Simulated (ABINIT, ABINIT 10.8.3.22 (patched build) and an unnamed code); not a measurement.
**Excitons of NaMgF3 (Pm-3m): kernels and approximations**

Wanted: excitons and ε₂ of NaMgF3 (Pm-3m), with cost.

Calculated with ABINIT 10.8.3.22 (patched build) and the unnamed code; LDA and many-body steps on it, plane waves.

**1. The starting structure**

It takes space group Pm-3m (No. 221, cubic). The conventional cell has a = 3.951 Å, b = 3.951 Å, c = 3.951 Å, α = 90.00°, β = 90.00°, γ = 90.00°. Nearest to Na lie 12 F at 2.79 Å. Nearest to Mg lie 6 F at 1.98 Å. Nearest to F lie 2 Mg at 1.98 Å and 4 Na at 2.79 Å. Farther neighbours and most contacts between anions are not listed.

Structure file:

```cif
data_structure
_symmetry_space_group_name_H-M 'P 1'
_symmetry_Int_Tables_number 1
_cell_length_a 3.9508
_cell_length_b 3.9508
_cell_length_c 3.9508
_cell_angle_alpha 90.000
_cell_angle_beta 90.000
_cell_angle_gamma 90.000
_cell_volume 61.67
loop_
_atom_site_label
_atom_site_type_symbol
_atom_site_fract_x
_atom_site_fract_y
_atom_site_fract_z
_atom_site_occupancy
Na1 Na 0.00000 0.00000 0.00000 1
Mg2 Mg 0.50000 0.50000 0.50000 1
F3 F 0.50000 0.50000 0.00000 1
F4 F 0.50000 0.00000 0.50000 1
F5 F 0.00000 0.50000 0.50000 1
```

The cell and positions are those that the Materials Project relaxed with its own functionals (PBE, PBE+U or r2SCAN), kept fixed.

**2. Empty states on the mesh, 2×2×2 mesh, 54 bands**

This step: ABINIT 10.8.3.22 (patched build); DFT, LDA, plane waves, norm-conserving pseudopotentials.

The sums over transitions need many empty states on a uniform mesh; this step solves for them.

Input file run.abi:

```
acell 3*1.0 Angstrom
rprim 
  3.950839000000 0.000000000000 0.000000000000
  0.000000000000 3.950839000000 0.000000000000
  0.000000000000 0.000000000000 3.950839000000
ntypat 3
znucl 11 12 9
natom 5
typat 1 2 3 3 3
xred 
  0.000000000000 0.000000000000 0.000000000000
  0.500000000000 0.500000000000 0.500000000000
  0.500000000000 0.500000000000 0.000000000000
  0.500000000000 0.000000000000 0.500000000000
  0.000000000000 0.500000000000 0.500000000000
pp_dirpath "pseudos"
pseudos "Na.upf, Mg.upf, F.upf"
ecut 38
ngkpt 2 2 2
nshiftk 1
shiftk 0 0 0
kptopt 1
chksymbreak 0
iscf -2
irdden 1
istwfk *1
nband 54
nbdbuf 4
tolwfr 1e-09
nstep 60
prtvol 0
indata_prefix "in"
outdata_prefix "out"
tmpdata_prefix "tmp"
```

Command:

```
$ abinit run.abi > log
```

Numbers of over 12 decimals in the logs are rounded to 6 here.

Output:

```text
.Version 10.8.3.22 of ABINIT. v10.8.2 released Aug 2026.

 Symmetries : space group Pm -3 m (#221); Bravais cP (primitive cubic)
[... echo of the input left out ...]
== DATASET  1 ==================================================================
-   mpi_nproc: 1, omp_nthreads: -1 (-1 if OMP is not activated)

--- !DatasetInfo
iteration_state: {dtset: 1, }
dimensions: {natom: 5, nkpt: 4, mband: 54, nsppol: 1, nspinor: 1, nspden: 1, mpw: 4700, }
cutoff_energies: {ecut:  38.0, pawecutdg:  -1.0, }
[...]
0.76585    0.85276    0.85276    0.85276    0.89675    0.89675    0.89675    0.96478
   1.00765    1.00765    1.02520    1.13934    1.13934    1.13934    1.22861    1.22861
   1.37709    1.38216    1.38216    1.47116    1.47116    1.47117
 prteigrs : prtvol=0 or 1, do not print more k-points.

== END DATASET(S) ==============================================================
================================================================================

 -outvars: echo values of variables after computation  --------
            nband          54
             nkpt           4
          spgroup         221
 [... the other variables as echoed above ...]

 Calculation completed.
```

Elapsed: 19 s, on 1 MPI rank of Arm Neoverse V1, shared host; peak memory 0.08 GiB.

This step gave:

```yaml
gap: 5.650 eV
k_of_the_valence_top: 0.5, 0.5, 0.5
k_of_the_conduction_bottom: 0, 0, 0
least_direct_gap: 6.107 eV
k_points_computed: 4
lowest_point_of_the_top_converged_band_above_the_valence_top: 35.84 eV
```

On this mesh the gap is 5.650 eV.

The density comes from a self-consistent run that is not shown.

**3. Screening, 2×2×2 mesh, 50 bands, screening to 98 eV**

The RPA dielectric matrix is built and inverted for each q.

This step: RPA screening on LDA, plane waves, norm-conserving pseudopotentials.

run.abi, as its differences from that of step 2:

```diff
@@ -23,10 +23,11 @@
 chksymbreak 0
-iscf -2
-irdden 1
 istwfk *1
-nband 54
-nbdbuf 4
-tolwfr 1e-09
-nstep 60
-prtvol 0
+occopt 1
+irdwfk 1
+optdriver 3
+nband 50
+ecuteps 3.6
+inclvkb 2
+awtr 1
+symchi 1
 indata_prefix "in"
```

Command:

```
$ abinit run.abi > log
```

Output:

```text
.Version 10.8.3.22 of ABINIT. v10.8.2 released Aug 2026.

 Symmetries : space group Pm -3 m (#221); Bravais cP (primitive cubic)
[... echo of the input left out ...]
== DATASET  1 ==================================================================
-   mpi_nproc: 1, omp_nthreads: -1 (-1 if OMP is not activated)

--- !DatasetInfo
iteration_state: {dtset: 1, }
dimensions: {natom: 5, nkpt: 4, mband: 50, nsppol: 1, nspinor: 1, nspden: 1, mpw: 4700, }
cutoff_energies: {ecut:  38.0, pawecutdg:  -1.0, }
[...]
--------------------------------------------------------------------------------
[... chi0 elements left out ...]
 For q-point:  0.000010 0.000020 0.000030
  dielectric constant =   1.9294
  dielectric constant without local fields =   1.9928

  Average fulfillment of the sum rule on Im[epsilon] for q-point    1 :     19.85  [%]
[... wings left out ...]
  q-point number  2        q = ( 0.500000, 0.000000, 0.000000) [r.l.u.]
--------------------------------------------------------------------------------
[... chi0 elements left out ...]
  Average fulfillment of the sum rule on Im[epsilon] for q-point    2 :     26.47  [%]

 [... 2 further q-points ...]
```

It took 11 s on 1 MPI rank; peak memory 0.2 GiB.

Numbers from this step:

```yaml
eps_infinity_with_local_fields_on_this_mesh_along_the_program_s_q_direction: 1.929
the_same_without_local_fields: 1.993
plasma_frequency: 29.91 eV
plane_waves_in_the_screening_matrix: 147
```

Local fields lower ε∞ by 3 %. On a Γ-centred mesh this coarse the value itself is usually too large, while a short band sum pulls it down.

**4. Self-energy, 2×2×2 mesh, 50 bands, screening to 98 eV**

The self-energy is evaluated for the states that the input lists, and the levels follow from it, in one-shot runs by the linearised quasiparticle equation.

This step: G0W0 on LDA, plane waves, norm-conserving pseudopotentials.

run.abi, as its differences from that of step 3:

```diff
@@ -26,8 +26,17 @@
 irdwfk 1
-optdriver 3
+optdriver 4
 nband 50
+gwcalctyp 0
+ecutsigx 38
+symsigma 1
+nkptgw 2
+kptgw 
+  0.5000000000 0.5000000000 0.5000000000
+  0.0000000000 0.0000000000 0.0000000000
+bdgw 
+  18 24
+  18 22
 ecuteps 3.6
-inclvkb 2
-awtr 1
-symchi 1
+irdscr 1
+ppmodel 1
 indata_prefix "in"
```

Command:

```
$ abinit run.abi > log
```

Output:

```text
.Version 10.8.3.22 of ABINIT. v10.8.2 released Aug 2026.

 Symmetries : space group Pm -3 m (#221); Bravais cP (primitive cubic)
[... echo of the input left out ...]
== DATASET  1 ==================================================================
-   mpi_nproc: 1, omp_nthreads: -1 (-1 if OMP is not activated)

--- !DatasetInfo
iteration_state: {dtset: 1, }
dimensions: {natom: 5, nkpt: 4, mband: 50, nsppol: 1, nspinor: 1, nspden: 1, mpw: 4700, }
cutoff_energies: {ecut:  38.0, pawecutdg:  -1.0, }
[...]
Band     E0 <VxcDFT>   SigX SigC(E0)      Z dSigC/dE  Sig(E)    E-E0       E
[...]
21   4.530 -10.163  -5.208  -2.251   0.900  -0.111  -7.729   2.434   6.965
       22  11.776 -12.005  -5.502  -2.644   0.896  -0.116  -8.549   3.456  15.232

== END DATASET(S) ==============================================================
================================================================================

 -outvars: echo values of variables after computation  --------
           etotal      0.0000000000E+00
            nband          50
             nkpt           4
          spgroup         221
 [... the other variables as echoed above ...]

 Calculation completed.
```

The job ended after 6.6 s (1 MPI rank; peak memory 0.24 GiB).

Numbers from this step:

```
G0W0 gap on the points computed              : 10.24 eV
starting gap on the mesh                     : 5.650 eV
k of the valence top                         : 0.5, 0.5, 0.5
k of the conduction bottom                   : 0, 0, 0
least direct G0W0 gap on the computed points : 10.74 eV
```

The gap on the mesh goes from 5.65 eV to 10.24 eV, a correction of +4.59 eV.

The gap opens by 4.586 eV; the next steps shift the empty bands rigidly by 4.586 eV.

**5. Excitons**

Light makes an electron and a hole together. The Bethe-Salpeter equation adds their screened attraction and their exchange, in a window of bands around the gap.

This step: Bethe-Salpeter equation on LDA with a scissors shift, plane waves, norm-conserving pseudopotentials.

run.abi, as its differences from that of step 4:

```diff
@@ -26,17 +26,17 @@
 irdwfk 1
-optdriver 4
-nband 50
-gwcalctyp 0
-ecutsigx 38
-symsigma 1
-nkptgw 2
-kptgw 
-  0.5000000000 0.5000000000 0.5000000000
-  0.0000000000 0.0000000000 0.0000000000
-bdgw 
-  18 24
-  18 22
+optdriver 99
+bs_calctype 1
+mbpt_sciss 4.586 eV
+bs_loband 12
+nband 22
+bs_exchange_term 1
+bs_coulomb_term 11
+bs_coupling 0
+bs_algorithm 1
+bs_freq_mesh 0 17 0.1 eV
+zcut 0.15 eV
 ecuteps 3.6
+ecutwfn 19
+inclvkb 2
 irdscr 1
-ppmodel 1
 indata_prefix "in"
```

Command:

```
$ abinit run.abi > log
```

Output:

```text
.Version 10.8.3.22 of ABINIT. v10.8.2 released Aug 2026.

 Symmetries : space group Pm -3 m (#221); Bravais cP (primitive cubic)
[... echo of the input left out ...]
== DATASET  1 ==================================================================
-   mpi_nproc: 1, omp_nthreads: -1 (-1 if OMP is not activated)

--- !DatasetInfo
iteration_state: {dtset: 1, }
dimensions: {natom: 5, nkpt: 4, mband: 22, nsppol: 1, nspinor: 1, nspden: 1, mpw: 1654, }
cutoff_energies: {ecut:  19.0, pawecutdg:  -1.0, }
electrons: {nelect:   4.00000000E+01, charge:   0.00000000E+00, occopt:   1.00000000E+00, tsmear:   1.00000000E-02, }

 Exciton: Calculation of dielectric properties by solving the Bethe-Salpeter equation
 in frequency domain and reciprocal space on a transitions basis set.
 Based on a program developed by L. Reining, V. Olevano, F. Sottile,
 S. Albrecht, and G. Onida. Incorporated in ABINIT by M. Giantomassi.

.Using double precision arithmetic ; gwpc =  8

[... cell and pseudopotentials left out ...]
--------------------------------------------------------------------------------

 ==== K-mesh for the wavefunctions ====
 Number of points in the irreducible wedge :     4
[... list of points left out ...]
 Together with 48 symmetry operations and time-reversal symmetry
 yields     8 points in the full Brillouin Zone.

 ==== Q-mesh for the screening function ====
 Number of points in the irreducible wedge :     4
[... list of points left out ...]
 Together with 48 symmetry operations and time-reversal symmetry
 yields     8 points in the full Brillouin Zone.

 vcoul_init : cutoff-mode = AUXILIARY_FUNCTION
 q-points for optical limit:   1
     1)      0.000010    0.000020    0.000030
 setmesh: FFT mesh size selected  =    24x   24x   24
          total number of points  =        13824

 ==== Fundamental parameters for the solution of the Bethe-Salpeter equation: ====
 Algorithm: Direct diagonalization.
 Dimension of the v, W matrices,  npweps  = 147
 Cutoff for the wavefunctions,    npwwfn  = 1647
 Number of k-points in the IBZ,   nkibz   = 4
 Highest empty band included,     nband   = 22
 === Spin UP ===
 Number of resonant transitions          144
 Lowest occupied state                   12
 Highest occupied state                  20
 Lowest unoccupied state                 21
 Highest unoccupied state                22
 Minimum frequency [eV]           Emin    =   0.00
 Maximum frequency [eV]           Emax    =  17.00
 Frequency step [eV]              dE      =   0.10
 Lorentzian broadening [eV]       eta     =   0.15
 RPA L0 with KS energies and KS wavefunctions
 Scissors operator energy [eV] =          4.59
 Local fields effects (v term) included
 Excitonic effects (W term) included
 Full W_GG' included
 W is read from an external SCR file
 Resonant-only calculation (Hermitian case)

 Calculating epsilon_Macro(q-->0,w), along the following directions:
 q = (  1.188251  0.000000  0.000000) [r.l.u.]
 q = (  0.000000  1.188251  0.000000) [r.l.u.]
 q = (  0.000000  0.000000  1.188251) [r.l.u.]
 q = (  1.188251  0.000000  0.000000) [r.l.u.]
 q = (  0.000000  1.188251  0.000000) [r.l.u.]
 q = (  0.000000  0.000000  1.188251) [r.l.u.]
 Number of electrons calculated from density =   39.8874; Expected =   40.0000
 average of density, n =  0.095845
 r_s =    1.3555
 omega_plasma =   29.8635 [eV]

. Writing resonant excitonic Hamiltonian on file out_BSR; file size=   0.00 [Gb].
 Direct diagonalization of the resonant excitonic Hamiltonian, Matrix size= 144
. Using LAPACK sequential version.
 Excitonic eigenvalues in eV up to n=   32
   8.17747   8.17830   8.18137   8.35156   8.35316   8.35808  10.38087  10.38463
  10.38875  11.19315  11.19636  11.19807  11.23916  11.24098  11.24328  11.42872
  11.43894  11.46070  11.47171  11.47719  11.48457  11.49386  11.83368  11.83486
  11.91050  11.91132  11.91277  11.93831  11.93857  11.94012  12.14353  12.14504

 First excitonic eigenvalue=    8.18 [eV]
 Last  excitonic eigenvalue=   18.82 [eV]

 GW  direct gap      10.69  0.00 [eV]
 EXC direct gap       8.18  0.00 [eV]
 EXC binding energy   2.52  0.00 [eV]

 Excitonic eigenvalues up to the GW energy gap [eV]
  1 (  8.18  0.00)
  2 (  8.18  0.00)
  3 (  8.18  0.00)
  4 (  8.35  0.00)
  5 (  8.35  0.00)
  6 (  8.36  0.00)
  7 ( 10.38  0.00)
  8 ( 10.38  0.00)
  9 ( 10.39  0.00)

 Macroscopic dielectric function:
 omega [eV] <KS_RPA_nlf>  <GW_RPA_nlf>  <BSE>
   0.0000   1.4291   0.0000   1.2797   0.0000   1.3703   0.0000
   0.1000   1.4291   0.0002   1.2797   0.0000   1.3703   0.0001
   0.2000   1.4293   0.0004   1.2797   0.0001   1.3704   0.0002
   0.3000   1.4297   0.0006   1.2798   0.0001   1.3706   0.0004
   0.4000   1.4301   0.0008   1.2799   0.0002   1.3709   0.0005
   0.5000   1.4307   0.0010   1.2801   0.0002   1.3713   0.0006
   0.6000   1.4315   0.0012   1.2803   0.0003   1.3717   0.0007
   0.7000   1.4324   0.0014   1.2805   0.0003   1.3722   0.0008
   0.8000   1.4334   0.0017   1.2807   0.0004   1.3728   0.0010
   0.9000   1.4346   0.0019   1.2810   0.0004   1.3735   0.0011

 Writing KS-RPA macroscopic dielectric function without local fields to file: out_RPA_NLF_MDF
 Writing GW-RPA macroscopic dielectric function without local fields to file: out_GW_NLF_MDF
 Writing EXC Macroscopic dielectric function to file: out_EXC_MDF

== END DATASET(S) ==============================================================
================================================================================

 -outvars: echo values of variables after computation  --------
           etotal      0.0000000000E+00
            nband          22
             nkpt           4
          spgroup         221
 [... the other variables as echoed above ...]

 Calculation completed.
```

It took 5.8 s on 1 MPI rank; peak memory 0.09 GiB.

This step gave:

| Quantity | Value |
| --- | --- |
| direct gap of the transition levels | 10.69 eV |
| transitions in the window | 144 |
| first strong exciton (over a fiftieth of the strongest listed) | 8.177 eV |
| lowest state | 8.177 eV |
| binding of the lowest state below the direct gap | 2.515 eV |
| Coulomb term of one mesh cell | 2.682 eV |

The binding is 0.94 times the screened Coulomb term of one mesh cell (2.68 eV), so it is not shown settled.

The lowest state lies at 8.177 eV, 2.515 eV under the direct gap.

Lines within 3 meV are set at the lowest of them, and the highest group, which the list may cut short, is left out. Exciton lines, with heights relative to the strongest:

| position (eV) | lines merged | oscillator strength, relative |
| --- | --- | --- |
| 8.178 | 2 | 100 |
| 8.181 | 1 | 49 |
| 8.352 | 2 | 0.0 |
| 8.358 | 1 | 0.0 |
| 10.381 | 1 | 1.3 |
| 10.385 | 1 | 1.8 |
| 10.389 | 1 | 1.7 |
| 11.193 | 1 | 0.1 |
| 11.196 | 2 | 0.1 |
| 11.239 | 3 | 0.2 |

The ε₂ has structure finer than the step of the table below, so its rows give means over 0.5 eV, whole bins alone (the curve runs from 0 to 16.9 eV). Peaks (eV: height): BSE 8.20: 4.93, 11.50: 3.68, 13.60: 1.29; no electron-hole interaction 10.70: 3.26, 14.10: 4.15, 16.80: 1.18; Kohn-Sham, no shift 6.10: 3.26, 9.50: 4.05, 12.20: 1.17, 15.60: 0.768.

Mean over the three Cartesian directions of q; broadening 0.15 eV; transition window only. Limits: finite bands, cutoff and mesh; coarse k mesh; exciton not shown settled in the k mesh. Table of ε₂ by photon energy; means over each step:

```
photon energy (eV)      BSE  no electron-hole interaction  Kohn-Sham, no shift
               0.5   6.0e-4                        2.2e-4              0.00101
               1.0  0.00121                        4.7e-4              0.00212
               1.5  0.00188                        7.4e-4              0.00334
               2.0  0.00263                       0.00102              0.00483
               2.5  0.00350                       0.00131              0.00674
               3.0  0.00455                       0.00164              0.00939
               3.5  0.00583                       0.00201               0.0134
               4.0  0.00753                       0.00241               0.0201
               4.5  0.00985                       0.00290               0.0335
               5.0   0.0132                       0.00350               0.0683
               5.5   0.0184                       0.00424                0.236
               6.0   0.0273                       0.00514                 1.84
               6.5   0.0449                       0.00633                0.626
               7.0   0.0896                       0.00796                0.118
               7.5    0.281                        0.0103               0.0699
               8.0     2.45                        0.0138               0.0830
               8.5     1.39                        0.0198                0.144
               9.0    0.200                        0.0314                0.446
               9.5   0.0974                        0.0600                 2.73
              10.0    0.112                         0.178                0.709
              10.5    0.215                          1.53                0.349
              11.0    0.525                         0.977                0.474
              11.5     2.34                         0.141                0.826
              12.0    0.405                        0.0734                 1.02
              12.5    0.146                        0.0763                0.719
              13.0    0.292                         0.133                0.197
              13.5    0.867                         0.326                0.342
              14.0    0.585                          2.47                0.154
              14.5    0.550                          1.07               0.0535
              15.0    0.220                         0.310               0.0825
              15.5    0.195                         0.467                0.464
              16.0    0.181                         0.767                0.136
              16.5   0.0782                         0.991               0.0428
```

[end of part 1 of 3]

[Paths, hosts, dates, memory and timing lines, banners, echoed tables and standing remarks are left out of the program output.]

[Logs are printed without paths, hosts, clocks, repeated set-up lines and the standing remarks that a program may print on its own settings, such as how far it seeks lower states.]

[Runs of the session that timed out or met a known fault of the program may be left out.]

[Hosts, paths, dates, database ids (printed as entryN), source tags and the programs' standing remarks are cut or masked in the printed files.]

[G0W0 gaps are taken among the corrected bands and points alone; a level outside them can change the order at an edge.]

[Where the unnamed code stands beside ABINIT at settings called matched, ABINIT's density can come from a denser mesh and the files from another edition; pairs whose starting gaps differed by over 0.03 eV were left out, so agreement reads better than it is.]
